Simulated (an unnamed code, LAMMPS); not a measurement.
## Atom list for Aqueous NH4+ and triflate, 1.9 mol of salt per kg of water on h-BN, relaxed from a frame at 400 K (164 atoms)

The starting structure: 29 H2O, 1 NH4+, 1 triflate placed at random, at 1.12 g/cm³, on a fixed slab of 2 layer(s) of h-BN, 4 x 2 rectangular cells, a = 2.5 Å, filling the gap to the slab's periodic image; overlaps pushed apart, then 10 ps at 420 K with MMFF94 bonds, angles, torsions, charges and radii (Halgren, J. Comput. Chem. 17, 490 (1996)) in harmonic and 12-6 forms; SPC/E water (Berendsen, Grigera and Straatsma, J. Phys. Chem. 91, 6269 (1987)); UFF radii (Rappe et al., J. Am. Chem. Soc. 114, 10024 (1992)) and scaled formal charges on the fixed solid. Snapshot after 20 ps at 400 K and fixed volume.

This is step 2 of a relaxation. Method: Kohn-Sham DFT, revPBE+D4, PAW (set soft_2), plane waves (unnamed code); cutoff 420 eV, Γ point, fixed occupations.

Cell vectors (Å):

```
10.000 0.000 0.000
0.000 8.660 0.000
0.000 0.000 18.565
```

Positions (Å):

```
1 B 0.001 0.002 0.030
2 N 1.250 0.723 0.031
3 B 1.251 2.168 0.022
4 N 0.001 2.888 0.026
5 B 0.001 4.332 0.019
6 N 1.251 5.053 0.025
7 B 1.250 6.497 0.025
8 N 10.000 7.218 0.024
9 B 2.500 0.002 0.028
10 N 3.750 0.723 0.029
11 B 3.750 2.167 0.057
12 N 2.502 2.888 0.045
13 B 2.501 4.332 0.039
14 N 3.751 5.052 0.043
15 B 3.752 6.497 0.032
16 N 2.501 7.218 0.026
17 B 5.001 0.001 0.035
18 N 6.250 0.723 0.040
19 B 6.250 2.166 0.046
20 N 5.000 2.888 0.062
21 B 5.001 4.332 0.066
22 N 6.252 5.051 0.065
23 B 6.250 6.497 0.036
24 N 5.000 7.218 0.041
25 B 7.500 0.001 0.032
26 N 8.751 0.722 0.024
27 B 8.752 2.167 0.026
28 N 7.500 2.887 0.031
29 B 7.501 4.332 0.054
30 N 8.751 5.053 0.032
31 B 8.749 6.497 0.026
32 N 7.499 7.218 0.042
33 B 0.002 1.445 3.326
34 N 1.251 2.164 3.307
35 B 1.250 3.607 3.322
36 N 0.001 4.329 3.327
37 B 0.000 5.773 3.323
38 N 1.251 6.494 3.321
39 B 1.252 7.938 3.314
40 N 0.001 8.659 3.337
41 B 2.500 1.444 3.314
42 N 3.751 2.163 3.322
43 B 3.752 3.607 3.313
44 N 2.501 4.329 3.328
45 B 2.501 5.774 3.314
46 N 3.751 6.493 3.324
47 B 3.751 7.938 3.324
48 N 2.501 8.659 3.325
49 B 5.001 1.443 3.323
50 N 6.251 2.163 3.321
51 B 6.251 3.607 3.321
52 N 5.001 4.328 3.321
53 B 5.002 5.773 3.318
54 N 6.251 6.493 3.322
55 B 6.251 7.938 3.323
56 N 5.001 8.658 3.324
57 B 7.501 1.443 3.324
58 N 8.751 2.164 3.328
59 B 8.751 3.608 3.319
60 N 7.501 4.328 3.324
61 B 7.500 5.773 3.323
62 N 8.751 6.493 3.327
63 B 8.750 7.938 3.324
64 N 7.501 8.658 3.327
65 O 3.092 4.542 8.895
66 S 3.435 4.887 10.276
67 O 3.048 3.825 11.197
68 O 2.832 6.190 10.585
69 C 5.337 5.096 10.467
70 F 5.910 3.891 10.571
71 F 5.831 5.752 9.368
72 F 5.644 5.856 11.570
73 N 8.791 0.810 10.429
74 H 8.507 0.950 9.451
75 H 7.946 0.841 11.009
76 H 9.508 1.522 10.633
77 H 9.247 8.548 10.502
78 O 3.043 5.725 14.808
79 H 3.259 6.613 14.408
80 H 3.057 5.055 14.084
81 O 5.575 5.545 15.751
82 H 5.733 4.606 15.988
83 H 4.632 5.596 15.447
84 O 8.235 4.304 6.909
85 H 9.265 4.322 6.858
86 H 7.935 3.527 6.397
87 O 0.324 7.450 6.713
88 H 9.420 7.544 7.097
89 H 0.442 8.157 6.045
90 O 5.904 2.657 7.114
91 H 5.067 2.137 7.034
92 H 5.656 3.602 6.947
93 O 8.746 3.601 9.896
94 H 8.312 3.822 9.023
95 H 8.859 4.449 10.379
96 O 6.206 0.252 15.079
97 H 5.332 8.659 14.658
98 H 6.703 8.081 15.271
99 O 1.941 7.962 12.420
100 H 0.963 7.904 12.530
101 H 2.207 7.364 11.680
102 O 7.889 6.722 15.313
103 H 8.643 6.084 15.336
104 H 7.040 6.204 15.433
105 O 0.274 5.248 15.199
106 H 0.270 4.851 14.285
107 H 1.214 5.469 15.389
108 O 1.907 2.170 15.449
109 H 1.419 1.307 15.497
110 H 1.396 2.708 14.789
111 O 7.745 6.974 7.703
112 H 7.844 6.115 7.205
113 H 7.026 6.817 8.353
114 O 8.085 1.137 7.617
115 H 7.723 0.239 7.444
116 H 7.318 1.770 7.529
117 O 9.070 7.962 12.850
118 H 8.503 8.302 13.573
119 H 8.846 7.009 12.773
120 O 4.330 5.009 6.589
121 H 3.758 4.962 5.795
122 H 3.735 4.925 7.378
123 O 0.825 7.864 9.523
124 H 0.945 8.062 8.571
125 H 1.326 7.045 9.706
126 O 4.568 2.373 12.819
127 H 3.863 2.894 12.381
128 H 4.578 2.610 13.779
129 O 1.415 1.795 11.182
130 H 2.081 2.497 10.976
131 H 1.914 0.971 11.414
132 O 3.977 8.510 9.734
133 H 3.660 0.338 8.939
134 H 3.404 7.721 9.822
135 O 3.425 1.517 7.463
136 H 3.290 2.274 8.080
137 H 2.590 1.491 6.899
138 O 6.208 0.687 11.457
139 H 5.746 1.371 12.012
140 H 5.475 0.260 10.924
141 O 9.958 5.374 11.722
142 H 9.873 4.526 12.256
143 H 0.751 5.254 11.153
144 O 0.967 4.796 7.139
145 H 0.879 5.752 6.896
146 H 1.491 4.753 7.971
147 O 0.051 3.143 13.203
148 H 0.486 2.540 12.547
149 H 9.236 2.693 13.549
150 O 0.912 8.257 15.398
151 H 0.005 7.952 15.608
152 H 1.266 7.601 14.751
153 O 7.750 2.285 14.390
154 H 7.559 3.022 15.003
155 H 7.207 1.495 14.697
156 O 3.642 8.378 14.397
157 H 3.152 8.511 13.525
158 H 3.115 0.281 15.037
159 O 4.825 2.800 15.497
160 H 3.894 2.666 15.824
161 H 5.282 1.931 15.566
162 O 0.667 1.869 6.509
163 H 9.757 1.553 6.823
164 H 0.727 2.806 6.795
```

**Question.** What force acts on each atom?

Columns: atom, fx, fy, fz (forces in eV/Å).

```
1 0.040 0.083 0.014
2 0.001 -0.082 0.057
3 0.010 0.102 0.087
4 -0.032 -0.085 0.006
5 0.009 0.067 0.058
6 0.006 -0.054 0.027
7 0.008 0.070 0.027
8 -0.007 -0.071 0.031
9 -0.052 0.063 0.033
10 0.007 -0.058 0.009
11 -0.034 0.130 0.014
12 0.040 -0.083 0.112
13 0.001 0.058 0.018
14 0.000 -0.080 0.081
15 0.034 0.070 0.071
16 0.001 -0.069 0.034
17 0.025 0.018 0.065
18 -0.001 -0.036 0.036
19 -0.033 0.076 0.096
20 0.025 -0.097 0.187
21 0.004 0.115 0.021
22 0.036 -0.128 0.177
23 -0.004 0.070 0.096
24 -0.018 -0.040 0.027
25 -0.008 0.018 0.070
26 -0.004 -0.074 0.014
27 0.060 0.096 0.050
28 -0.017 -0.090 0.022
29 -0.029 0.152 0.009
30 -0.001 -0.081 0.033
31 -0.041 0.086 0.083
32 0.006 -0.051 0.042
33 0.038 0.168 -0.033
34 0.020 -0.089 -0.107
35 -0.058 0.018 -0.074
36 0.018 -0.072 -0.029
37 -0.038 0.048 -0.040
38 0.014 -0.070 -0.076
39 0.028 0.075 -0.019
40 0.020 -0.113 0.015
41 -0.041 0.131 -0.041
42 -0.003 -0.079 -0.054
43 0.040 0.042 -0.016
44 0.031 -0.051 -0.006
45 -0.004 0.101 -0.033
46 -0.031 -0.106 -0.041
47 0.032 0.094 -0.061
48 -0.016 -0.108 -0.035
49 0.015 0.088 -0.056
50 0.005 -0.084 -0.040
51 0.005 0.073 -0.052
52 -0.035 -0.077 -0.066
53 0.063 0.090 -0.041
54 -0.008 -0.085 -0.042
55 -0.004 0.053 -0.052
56 -0.017 -0.085 -0.018
57 -0.009 0.090 -0.052
58 -0.008 -0.096 -0.028
59 0.015 0.090 -0.020
60 -0.003 -0.102 -0.043
61 -0.018 0.084 -0.038
62 0.027 -0.064 -0.041
63 -0.051 0.044 -0.032
64 0.023 -0.082 -0.026
65 0.637 -0.636 -0.408
66 -0.770 0.183 -0.292
67 0.288 0.401 0.466
68 0.273 0.188 0.520
69 0.662 0.277 0.387
70 -0.421 0.656 -0.143
71 -0.536 -0.506 0.512
72 -0.548 -0.732 -0.857
73 0.576 -0.385 -0.327
74 -0.080 0.108 -0.304
75 -0.509 0.171 0.327
76 -0.182 -0.077 0.144
77 -0.104 0.346 -0.065
78 0.011 -0.439 -0.636
79 -0.107 -0.128 0.213
80 0.053 0.687 0.422
81 0.177 -0.345 0.186
82 -0.529 0.420 -0.244
83 0.349 -0.204 0.110
84 1.625 -0.108 -0.165
85 -1.663 0.002 0.198
86 0.110 0.418 0.092
87 -0.012 0.413 -0.128
88 0.273 -0.054 -0.218
89 -0.173 -0.399 0.284
90 -0.017 0.285 -0.094
91 0.236 0.332 -0.048
92 -0.220 -0.605 -0.009
93 -0.438 0.353 -0.976
94 0.587 -0.102 0.940
95 0.014 -0.207 -0.202
96 -0.342 -0.321 -0.004
97 0.536 0.055 0.157
98 -0.126 0.479 -0.030
99 -0.076 -0.047 -0.457
100 0.091 0.004 -0.016
101 -0.283 0.266 0.746
102 0.053 -0.320 -0.036
103 -0.200 0.315 0.064
104 0.370 0.069 -0.009
105 -0.090 -0.291 -0.744
106 0.213 0.270 1.072
107 -0.295 -0.146 -0.210
108 -0.304 0.144 -0.360
109 0.058 0.432 -0.078
110 0.265 -0.602 0.514
111 -0.254 -0.426 -0.137
112 -0.349 0.372 0.414
113 0.645 0.117 -0.548
114 -0.039 -0.121 0.017
115 0.032 0.277 -0.020
116 0.029 -0.281 -0.117
117 -0.087 -0.276 0.072
118 0.250 -0.375 -0.351
119 0.108 0.535 0.113
120 -0.266 0.024 -0.129
121 0.238 -0.012 0.521
122 0.417 0.104 -0.762
123 0.173 -0.236 -0.065
124 -0.041 -0.346 0.220
125 -0.190 0.343 -0.368
126 -0.261 0.113 0.142
127 0.556 -0.269 0.313
128 0.036 -0.002 -0.244
129 0.252 -0.033 0.087
130 -0.447 -0.621 0.155
131 -0.346 0.426 -0.089
132 -0.059 -0.012 -0.151
133 0.147 -0.244 0.175
134 0.342 0.484 -0.123
135 -0.871 0.329 -0.162
136 -0.136 -0.364 -0.490
137 0.677 0.105 0.803
138 -0.702 -0.356 -0.293
139 0.001 -0.319 -0.294
140 0.709 0.643 0.479
141 0.142 -0.119 -0.213
142 0.276 0.217 -0.333
143 -0.542 -0.018 0.602
144 0.104 0.007 0.036
145 0.046 -0.211 0.098
146 -0.310 0.134 -0.406
147 0.059 -0.135 0.059
148 0.044 -0.029 -0.008
149 0.010 0.015 0.005
150 -0.104 -0.540 -0.167
151 0.423 0.036 -0.141
152 -0.547 0.543 0.539
153 0.053 0.212 0.287
154 0.045 -0.481 -0.229
155 0.129 0.394 -0.269
156 -0.881 0.642 0.119
157 0.378 -0.105 0.734
158 0.720 -0.638 -0.841
159 -0.523 -0.287 0.277
160 0.702 -0.124 -0.288
161 -0.321 0.195 0.249
162 -0.860 -0.141 0.386
163 1.003 0.563 -0.121
164 -0.120 -0.350 -0.245
```

The network of contacts between molecules at the start is that of the classical potential that made the cell. Only the Γ point is sampled, in a cell whose shortest periodic width is 9 Å.

The r.m.s. force component is 0.307 eV/Å; the longest force, 1.67 eV/Å, acts on H85. The energy lies 19.3 meV/atom below that of the first step of this run.

Cost of the run (unnamed code, relaxation of atoms, revPBE+D4, B32H62CSN33O32F3, 164 atoms, k-mesh 1×1×1, cutoff 420 eV): 13 min of wall time on 4 threads of Intel Xeon 6975P-C (Granite Rapids), shared host.

[Logs are printed without paths, hosts, clocks, repeated set-up lines and the standing remarks that a program may print on its own settings, such as how far it seeks lower states.]

[Hosts, paths, dates, database ids (printed as entryN), source tags and the programs' standing remarks are cut or masked in the printed files.]

[The MMFF94 radii named for the starting cell were scaled by 0.96; in molecules described by MMFF94, hydrogen bound to N, O or S took a small fixed 12-6 site in their place.]
